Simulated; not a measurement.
## Where V_O-V_Sn puts its levels in the gap of SnO2 (P4_2/mnm)

Aim: at which Fermi levels does V_O-V_Sn in SnO2 (P4_2/mnm) change its charge? The model is a cell of 72 host atoms with 1 O and 1 Sn taken out.

Main program and level: unnamed code; place-levels on r2SCAN runs: charge-transition levels and formation energies with image-charge correction and potential alignment at the atomic sites; PAW set soft_1.

The experiments to compare with:

For SnO2, rutile (undoped SnO2, literature value), “Effect of Cu F Co-doping on the Properties of AgSnO2 Contact” (2019, pmc:6679235) quotes earlier work: band gap (band gap of intrinsic SnO2, quoted experimental value) 3.6 eV [Literature value cited in passing in the theory part; measurement method, temperature and …].

Report form: the programs' logs are mostly left out.

### 1. The structure

The cell holds 70 atoms: 23 Sn and 47 O. Its edges and angles: a = 9.516 Å, b = 9.516 Å, c = 9.602 Å, α = 90.0°, β = 90.0°, γ = 90.0°. It derives from SnO2 (space group P4_2/mnm). Nearest the centre at fractional (0.326, 0.674, 0.500): O28 at 2.31 Å, O27 at 2.31 Å, O34 at 2.31 Å, O33 at 2.31 Å, Sn60 at 2.83 Å, Sn66 at 2.83 Å, O26 at 3.09 Å, O22 at 3.36 Å.

Coordinates:

```xyz
70
Lattice="9.5155 0.0000 0.0000 0.0000 9.5155 0.0000 0.0000 0.0000 9.6020" Properties=species:S:1:pos:R:3 pbc="T T T"
Sn    2.3789    2.3789    1.6003
Sn    0.0000    0.0000    0.0000
O     0.9233    3.8345    1.6003
O     3.8345    0.9233    1.6003
O     1.4556    1.4556    0.0000
O     3.3022    3.3022    0.0000
Sn    2.3789    2.3789    4.8010
Sn    0.0000    0.0000    3.2007
O     0.9233    3.8345    4.8010
O     3.8345    0.9233    4.8010
O     1.4556    1.4556    3.2007
O     3.3022    3.3022    3.2007
Sn    2.3789    2.3789    8.0017
Sn    0.0000    0.0000    6.4014
O     0.9233    3.8345    8.0017
O     3.8345    0.9233    8.0017
O     1.4556    1.4556    6.4014
O     3.3022    3.3022    6.4014
Sn    2.3789    7.1366    1.6003
Sn    0.0000    4.7578    0.0000
O     0.9233    8.5922    1.6003
O     3.8345    5.6810    1.6003
O     1.4556    6.2134    0.0000
O     3.3022    8.0599    0.0000
Sn    0.0000    4.7578    3.2007
O     0.9233    8.5922    4.8010
O     1.4556    6.2134    3.2007
O     3.3022    8.0599    3.2007
Sn    2.3789    7.1366    8.0017
Sn    0.0000    4.7578    6.4014
O     0.9233    8.5922    8.0017
O     3.8345    5.6810    8.0017
O     1.4556    6.2134    6.4014
O     3.3022    8.0599    6.4014
Sn    7.1366    2.3789    1.6003
Sn    4.7578    0.0000    0.0000
O     5.6810    3.8345    1.6003
O     8.5922    0.9233    1.6003
O     6.2134    1.4556    0.0000
O     8.0599    3.3022    0.0000
Sn    7.1366    2.3789    4.8010
Sn    4.7578    0.0000    3.2007
O     5.6810    3.8345    4.8010
O     8.5922    0.9233    4.8010
O     6.2134    1.4556    3.2007
O     8.0599    3.3022    3.2007
Sn    7.1366    2.3789    8.0017
Sn    4.7578    0.0000    6.4014
O     5.6810    3.8345    8.0017
O     8.5922    0.9233    8.0017
O     6.2134    1.4556    6.4014
O     8.0599    3.3022    6.4014
Sn    7.1366    7.1366    1.6003
Sn    4.7578    4.7578    0.0000
O     5.6810    8.5922    1.6003
O     8.5922    5.6810    1.6003
O     6.2134    6.2134    0.0000
O     8.0599    8.0599    0.0000
Sn    7.1366    7.1366    4.8010
Sn    4.7578    4.7578    3.2007
O     5.6810    8.5922    4.8010
O     8.5922    5.6810    4.8010
O     6.2134    6.2134    3.2007
O     8.0599    8.0599    3.2007
Sn    7.1366    7.1366    8.0017
Sn    4.7578    4.7578    6.4014
O     5.6810    8.5922    8.0017
O     8.5922    5.6810    8.0017
O     6.2134    6.2134    6.4014
O     8.0599    8.0599    6.4014
```

Known beforehand: the electronic dielectric constant, (4.60, 4.60, 4.91), and the static one, (13.48, 13.48, 10.42), from a response run on this crystal (DFPT, PBEsol) at that run's own cell.

The cell's shortest repeat is 9.5 Å.

### 2. The runs of each charge state

Levels follow from differences of total energies between charge states, each relaxed by itself.

Random displacements of about 0.05 Å break the site symmetry at the start, so that the relaxation can reach a distorted minimum if there is one. Forces are taken at one point at (¼, ¼, ¼). The cell holds 3 electrons more than the neutral one, with a uniform background that keeps it neutral on the whole. The electron count is odd, so at least one spin is unpaired; this run locks the moment at 1 μB.

The sampling was tested on the host first: at the k-points planned (1x1x1 shifted 0.25 0.25 0.25) its energy lies 0.000 eV an atom from the dense-mesh value, under the bound of 0.02 eV set for this test; that bounds the host's error, not the defect's.

One of the inputs; charge, spin and start change from state to state.

qm3_M1.relax/input.yaml reads:

```yaml
crystal:
  lattice:
    - [4.75775154, 0.0, 0.0]
    - [0.0, 4.75775154, 0.0]
    - [0.0, 0.0, 3.20068146]
  atoms:
    - { symbol: Sn, position: [0.5, 0.5, 0.5] }
    - { symbol: Sn, position: [0.0, 0.0, 0.0] }
    - { symbol: O, position: [0.19405723, 0.80594277, 0.5] }
    - { symbol: O, position: [0.80594277, 0.19405723, 0.5] }
    - { symbol: O, position: [0.30594277, 0.30594277, 0.0] }
    - { symbol: O, position: [0.69405723, 0.69405723, 0.0] }
  supercell: [2, 2, 3]
  defects: [{ vacancy: 27 }, { vacancy: 24 }]
total_charge: -3
basis:
  ecutwfc: 500
  xc_grid: 2
hamiltonian:
  xc: r2scan
  pseudopotentials: { kind: paw, paw: { folder: soft_1 } }
kpoints:
  mp_grid: { grid: [1, 1, 1], shift: [0.25, 0.25, 0.25] }
magnetization:
  spin_polarized: true
  initial_magnetization: 1
  spin_locking: { lock_magnetization: hard }
scf:
  occupations: { method: fixed }
  max_iter: 100
output:
  forces: true
  charged_corrections:
    epsilon: [4.6, 4.6, 4.91]
    static_epsilon: [13.48, 13.48, 10.42]
    defect_position: [0.326486, 0.673514, 0.5]
relax:
  f_tol: 0.02
  max_steps: 80
  random_displacement: { amplitude: 0.05, seed: 4219 }
checkpoint:
  write: "../qm3_M1.relax.run"
  compress: false
  write_wavefunctions: true
  write_every: 100000
```

Run with:

```console
> dft run input.yaml --threads 4 --pin off --max-ram 15073MiB --backend cpu --events-out ev --progress --plain --runs-dir out
```

Defect states can disperse in a cell of this size, so the energy is taken again at a 2×2×2 shifted mesh, on the relaxed structure.

The run of this state that the levels use, under r2SCAN:

qm3_M1.point/input.yaml reads:

```yaml
crystal:
  checkpoint: "../qm3_M1.relax.run"
  host: checkpoint
total_charge: -3
basis:
  ecutwfc: 500
  xc_grid: 2
hamiltonian:
  xc: r2scan
  pseudopotentials: { kind: paw, paw: { folder: soft_1 } }
kpoints:
  mp_grid: { grid: [2, 2, 2], shift: [0.5, 0.5, 0.5] }
magnetization:
  spin_polarized: true
  initial_magnetization: 1
  spin_locking: { lock_magnetization: hard }
scf:
  occupations: { method: fermi_dirac, width: 0.01 }
  max_iter: 100
output:
  forces: true
  eigenvalues: true
  charged_corrections:
    epsilon: [4.6, 4.6, 4.91]
    static_epsilon: [13.48, 13.48, 10.42]
    defect_position: [0.326486, 0.673514, 0.5]
  eigenstates: { localisation: true }
  populations: true
  efg: {}
checkpoint:
  read: "../qm3_M1.relax.run"
  write: "../qm3_M1.point.run"
  compress: false
  write_wavefunctions: false
  write_every: 100000
```

Relaxations under r2SCAN at one point at (¼, ¼, ¼); times on 4 threads of Arm Neoverse V2, shared host:

| charge | moment (μB) | occupations | outcome | steps | largest displacement against the far atoms (Å) | time |
| --- | --- | --- | --- | --- | --- | --- |
| −3 | 1 | fixed | converged | 5 | 0.18 | 4.7 min |
| −2 | 0 | fixed | converged | 6 | 0.18 | 2.7 min |
| −2 | 2 | fixed | converged | 7 | 0.17 | 8.7 min |
| −1 | 1 | fixed | converged | 8 | 0.18 | 9.9 min |
| 0 | 0 | fixed | converged | 8 | 0.18 | 5.3 min |
| 0 | 2 | fixed | converged | 19 | 0.29 | 20 min |
| +1 | 1 | fixed | converged | 12 | 0.32 | 14 min |

Single points under r2SCAN at a 2×2×2 shifted mesh; times on 4 threads of Arm Neoverse V2, shared host:

| charge | moment (μB) | occupations | outcome | time |
| --- | --- | --- | --- | --- |
| −3 | 1 | fermi-dirac | converged | 5.1 min |
| −2 | 0 | fermi-dirac | converged | 2 min |
| −2 | 2 | fermi-dirac | converged | 8.6 min |
| −1 | 1 | fermi-dirac | converged | 6.4 min |
| 0 | 0 | fermi-dirac | converged | 3 min |
| 0 | 2 | fermi-dirac | converged | 5.8 min |
| +1 | 1 | fermi-dirac | converged | 5.7 min |

Distances (Å) from the ideal centre to the nearest atoms after relaxation with r2SCAN:

| charge | moment (μB) | 1. | 2. | 3. | 4. | 5. | 6. |
| --- | --- | --- | --- | --- | --- | --- | --- |
| −3 | 1 | O 2.39 | O 2.39 | O 2.39 | O 2.39 | Sn 2.82 | Sn 2.82 |
| −2 | 0 | O 2.39 | O 2.39 | O 2.39 | O 2.39 | Sn 2.98 | Sn 2.98 |
| −2 | 2 | O 2.38 | O 2.38 | O 2.38 | O 2.38 | Sn 2.82 | Sn 2.83 |
| −1 | 1 | O 2.37 | O 2.37 | O 2.37 | O 2.38 | Sn 2.99 | Sn 2.99 |
| 0 | 0 | O 2.38 | O 2.38 | O 2.38 | O 2.38 | Sn 3.01 | Sn 3.01 |
| 0 | 2 | O 2.33 | O 2.34 | O 2.35 | O 2.35 | Sn 2.99 | Sn 3.00 |
| +1 | 1 | O 2.33 | O 2.34 | O 2.35 | O 2.35 | Sn 3.00 | Sn 3.01 |

### 3. place-levels, r2SCAN

A charged cell interacts with its images and the background, and its potential has another zero than the host's. place-levels removes the first by a point-charge model, screened by the static dielectric constant since the ions have relaxed around the charge, and the second by comparing potentials at atoms far from the defect.

The host is a run of the defect-free crystal in the same cutoffs, grids and k-points, so that basis and sampling errors cancel in part in the differences. The host is run in a cell of 6 atoms on a matching mesh. Its band edges are searched through the zone by a band path, so the gap is smaller than, or equal to, that on the mesh. Chemical potentials are energies per atom of O (O2 molecule) and Sn (alpha-Sn (diamond)), run with the same functional and cutoff.

levels.point.yaml reads:

```yaml
host:
  run: host.point.run
states: [qm3_M1.point.run, qm2.point.run, qm2_M2.point.run, qm1_M1.point.run, q0.point.run, q0_M2.point.run, qp1_M1.point.run]
geometry_from:
  qm3_M1.point.run: qm3_M1.relax.run
  qm2.point.run: qm2.relax.run
  qm2_M2.point.run: qm2_M2.relax.run
  qm1_M1.point.run: qm1_M1.relax.run
  q0.point.run: q0.relax.run
  q0_M2.point.run: q0_M2.relax.run
  qp1_M1.point.run: qp1_M1.relax.run
  host.point.run: host.relax.run
chemical_potentials:
  O:
    energy: -565.989614
    dataset: <sha256 of the dataset>
  Sn:
    energy: -6038.703821
    dataset: <sha256 of the dataset>
epsilon: [4.6, 4.6, 4.91]
static_epsilon: [13.48, 13.48, 10.42]
vertical:
  - { from: qm3_M1.point.run, to: qm3_M1.point_neutral.run }
  - { from: qm2.point.run, to: qm2.point_neutral.run }
  - { from: qm2_M2.point.run, to: qm2_M2.point_neutral.run }
  - { from: qm1_M1.point.run, to: qm1_M1.point_neutral.run }
  - { from: qp1_M1.point.run, to: qp1_M1.point_neutral.run }
```

Run with:

```console
> dft place-levels levels.point.yaml -- --threads 4 --pin off --max-ram 15073MiB
```

Run time: 0.65 s. Hardware: 4 threads of Arm Neoverse V2, shared host.

Levels between the charges placed, in eV above the valence top:

|  | gap (eV) | (+1/0) | (0/−1) | (−1/−2) | (−2/−3) |
| --- | --- | --- | --- | --- | --- |
| r2SCAN | 1.80 | 0.40 | 0.43 | 1.03 | 2.37 |

Corrections by state:

| charge | moment (μB) | image terms and alignment (eV) | band filling (eV) | ε used | over the lowest of its charge, as the program ranks them, band filling apart (eV) |
| --- | --- | --- | --- | --- | --- |
| +1 | 1.0 | -0.255 | - | principal values (10.42, 13.48, 13.48) | 0.000 |
| 0 | 2.0 | 0.364 | - | - | 0.000 |
| −1 | 1.0 | 0.785 | - | principal values (10.42, 13.48, 13.48) | 0.000 |
| −2 | 0.0 | 1.839 | - | principal values (10.42, 13.48, 13.48) | 0.000 |
| −3 | 1.0 | 3.080 | -0.330 | principal values (10.42, 13.48, 13.48) | 0.000 |
| 0 | 0.0 | 0.000 | - | - | 0.248 |
| −2 | 2.0 | 1.783 | - | principal values (10.42, 13.48, 13.48) | 1.485 |

The charged structures listed were also run neutral, and place-levels reads from each pair, by the potential or the spins, how wide the charge is by which they differ; that can be the carrier of either run.

| charge | rms radius (Å) | spread where it is widest against the cell (Å) | wide from (Å) | reading |
| --- | --- | --- | --- | --- |
| +1 | 1.7 | 1.44 | 1.66 | narrow |
| −1 | 3.0 | 2.17 | 1.66 | wide |
| −2 | 4.1 | 2.94 | 1.66 | wide |
| −3 | 4.0 | 2.32 | 1.65 | wide |

The neutral runs of these pairs need not share the spin of the lowest neutral state, and very wide values only mean spread over the cell.

From the program's caveats on the states, each cut to its opening words:

- charge +1 (1 μB): the far atoms show a dipole or second moment of the defect's charge, for which the correction takes or leaves out 0.255 eV: further moments aren't read, and [...]
- charge +1 (1 μB): its displacements don't fall off away from the defect: farther atoms stand 0.056 Å off the host's places
- charge +1 (1 μB), 0 (2 μB), −1 (1 μB), −3 (1 μB), −2 (2 μB): flagged: stability check not made
- charge 0 (2 μB): the far atoms show a dipole or second moment of the defect's charge, for which the correction takes or leaves out 0.364 eV: further moments aren't read, and [...]
- charge 0 (2 μB): its displacements don't fall off away from the defect: farther atoms stand 0.057 Å off the host's places
- charge −1 (1 μB): it parts from the run at its places by a charge that spreads by about 2.2 Å along one vector (1.7 Å or more is wide), by the spins about the atoms, where the [...]
- charge −1 (1 μB): the far atoms show a dipole or second moment of the defect's charge, for which the correction takes or leaves out 0.298 eV: further moments aren't read, and [...]
- charge −1 (1 μB): its displacements don't fall off away from the defect: farther atoms stand 0.05 Å off the host's places
- charge −2: it parts from the run at its places by a charge that spreads by about 2.9 Å along one vector (1.7 Å or more is wide), by its potential at epsilon [4.6, 4.6, [...]
- charge −2: the far atoms show a dipole or second moment of the defect's charge, for which the correction takes or leaves out 0.385 eV: further moments aren't read, and [...]
- charge −2: its displacements don't fall off away from the defect: farther atoms stand 0.054 Å off the host's places
- charge −3 (1 μB): it parts from the run at its places by a charge that spreads by about 2.3 Å along one vector (1.6 Å or more is wide), by its potential at epsilon [4.6, 4.6, [...]
- charge −3 (1 μB): a band-filling correction moves a carrier to the host's band edge, which changes its energy by -0.330 eV
- charge −3 (1 μB): its alignment with the host at atomic sites is doubtful: the mean over the far sites moves by -0.0589 eV from their farther parts to their nearer, more than [...]

The host's formation energy from the elements is -1.867 eV per atom; it sets how far the chemical potentials can move.

Limit set by the element alone; other compounds of these elements are not counted. Chemical potentials from the elements' reference states: O 0.00 eV, Sn -5.60 eV. Formation energy by charge state (O-rich; gap 1.80 eV):

| charge | at valence top (eV) | at conduction bottom (eV) | correction included (eV) |
| --- | --- | --- | --- |
| +1 | 7.27 | 9.07 | -0.25 |
| 0 | 7.67 | 7.67 | 0.36 |
| −1 | 8.10 | 6.31 | 0.78 |
| −2 | 9.14 | 5.55 | 1.84 |
| −3 | 11.51 | 6.12 | 2.75 |

Fermi level (eV), lowest formation energy (eV) and a bar from the least value:
```
     0.00       7.27 #########################
     0.16       7.44 ###########################
     0.33       7.60 ##############################
     0.49       7.62 ##############################
     0.65       7.45 ############################
     0.82       7.29 #########################
     0.98       7.12 #######################
     1.14       6.85 ###################
     1.31       6.53 ##############
     1.47       6.20 #########
     1.63       5.87 #####
     1.80       5.55
```

Limit set by the element alone; other compounds of these elements are not counted. Chemical potentials from the elements' reference states: Sn 0.00 eV, O -2.80 eV. Formation energies (Sn-rich), with the Fermi level at the valence top and at the conduction bottom (gap 1.80 eV):

| charge | at valence top (eV) | at conduction bottom (eV) | correction included (eV) |
| --- | --- | --- | --- |
| +1 | 10.07 | 11.87 | -0.25 |
| 0 | 10.47 | 10.47 | 0.36 |
| −1 | 10.91 | 9.11 | 0.78 |
| −2 | 11.94 | 8.35 | 1.84 |
| −3 | 14.31 | 8.92 | 2.75 |

```json
{"Fermi level (eV)": "0.00", "lowest formation energy (eV)": "10.07"}
{"Fermi level (eV)": "0.16", "lowest formation energy (eV)": "10.24"}
{"Fermi level (eV)": "0.33", "lowest formation energy (eV)": "10.40"}
{"Fermi level (eV)": "0.49", "lowest formation energy (eV)": "10.42"}
{"Fermi level (eV)": "0.65", "lowest formation energy (eV)": "10.25"}
{"Fermi level (eV)": "0.82", "lowest formation energy (eV)": "10.09"}
{"Fermi level (eV)": "0.98", "lowest formation energy (eV)": "9.93"}
{"Fermi level (eV)": "1.14", "lowest formation energy (eV)": "9.65"}
{"Fermi level (eV)": "1.31", "lowest formation energy (eV)": "9.33"}
{"Fermi level (eV)": "1.47", "lowest formation energy (eV)": "9.00"}
{"Fermi level (eV)": "1.63", "lowest formation energy (eV)": "8.67"}
{"Fermi level (eV)": "1.80", "lowest formation energy (eV)": "8.35"}
```

### 4. The same at the relaxations' own k-points

The relaxations' own energies give the levels at their sampling, for comparison.

levels.relax_mesh.yaml reads:

```yaml
host:
  run: host.relax.run
states: [qm3_M1.relax.run, qm2.relax.run, qm2_M2.relax.run, qm1_M1.relax.run, q0.relax.run, q0_M2.relax.run, qp1_M1.relax.run]
chemical_potentials:
  O:
    energy: -565.989614
    dataset: <sha256 of the dataset>
  Sn:
    energy: -6038.703821
    dataset: <sha256 of the dataset>
```

Run with:

```console
> dft place-levels levels.relax_mesh.yaml -- --threads 4 --pin off --max-ram 15073MiB
```

Run time: 0.19 s. Hardware: 4 threads.

Levels between neighbouring charges, in eV above the valence top:

|  | gap (eV) | (+1/0) | (0/−1) | (−1/−2) | (−2/−3) |
| --- | --- | --- | --- | --- | --- |
| one point at (¼, ¼, ¼) | 1.80 | 0.42 | 0.41 | 1.03 | 2.37 |
| a 2×2×2 shifted mesh | 1.80 | 0.40 | 0.43 | 1.03 | 2.37 |

Going from one point at (¼, ¼, ¼) to a 2×2×2 shifted mesh moves the levels that carry no band-filling term by up to 0.02 eV and formation energies against the elements by up to 0.03 eV; band-filling terms, which differ between samplings, are in these energies.

### 5. Results

* gap of the host: 1.80 eV (r2SCAN)
* level (plus 1/0): 0.40 eV above the valence top
* level (0/minus 1): 0.43 eV above the valence top
* level (minus 1/minus 2): 1.03 eV above the valence top
* level (minus 2/minus 3): 2.37 eV above the valence top, past the conduction bottom (2.70 eV above the valence top without the band-filling term)
* lowest of the charges placed, just above the valence top (0.02 eV): +1
* lowest of the charges placed, just below the conduction bottom (0.02 eV): −2
* lowest formation energy at mid-gap of the charges run, O-rich: 7.21 eV
* lowest formation energy at mid-gap of the charges run, Sn-rich: 10.01 eV

What this shows: Of the charges placed (−3, −2, −1, 0 and +1), the lowest changes at 0.40 eV (+1/0), 0.43 eV (0/−1) and 1.03 eV (−1/−2) above the valence top, in a gap of 1.80 eV. (+1/0) and (−1/−2) lie nearer to a band edge than the share of the finite-size correction in them (0.62 and 1.05 eV), and that correction holds for a localised charge alone. Charges above +1 were not placed, so these runs say nothing of levels that involve them. States placed: +1 at 1 μB; 0 at 2 μB and 0 μB; −1 at 1 μB; −2 at 0 μB and 2 μB; −3 at 1 μB. Other spin states or structures, where not listed, weren't placed. The program finds carriers beyond a band edge of the host and adds a band-filling term at charge −3 (-0.33 eV); steps to such a charge show no bound level, and a defect level inside a band would be read the same way. Corrections reach 3.1 eV, so the cell is small for these charges and their levels are rough. Going from one point at (¼, ¼, ¼) to a 2×2×2 shifted mesh moves the levels that carry no band-filling term by up to 0.02 eV and formation energies against the elements by up to 0.03 eV; band-filling terms, which differ between samplings, are in these energies. The program doubts the alignment of potentials for at least one state, a sign that the cell is small. Limits: r2SCAN makes the gap too small and tends to spread out bound carriers; where a gas molecule sets a chemical potential or the host's formation energy, its binding is uncorrected; spin–orbit coupling, which can matter with heavy atoms, is left out.

Computed beside measured:

```
                             quantity  measured           r2SCAN
band gap (least gap of the host) (eV)       3.6  1.80 (-1.80 eV)
```

Measured values from pmc:6679235 (2019).

Verdict: The band gap is off by -1.80 eV. Local and semilocal functionals usually give gaps below the measured ones. Spin-orbit coupling, left out here, can change the gap with such heavy elements. Zero-point and thermal motion shift the measured gap.

[Logs are printed without paths, hosts, clocks, repeated set-up lines and the standing remarks that a program may print on its own settings, such as how far it seeks lower states.]

[Hosts, paths, dates, database ids (printed as entryN), source tags and the programs' standing remarks are cut or masked in the printed files.]

[Where a table of states has a column of steps, it counts the stored structures, which are thinned; the runs took as many ionic steps or more.]

[A defect's name tells the site on which it was built; relaxed atoms can leave that site.]

[For some hosts the program warned that the k-mesh of the response run may be too coarse for force constants and the static dielectric constant; such warnings are not shown here.]
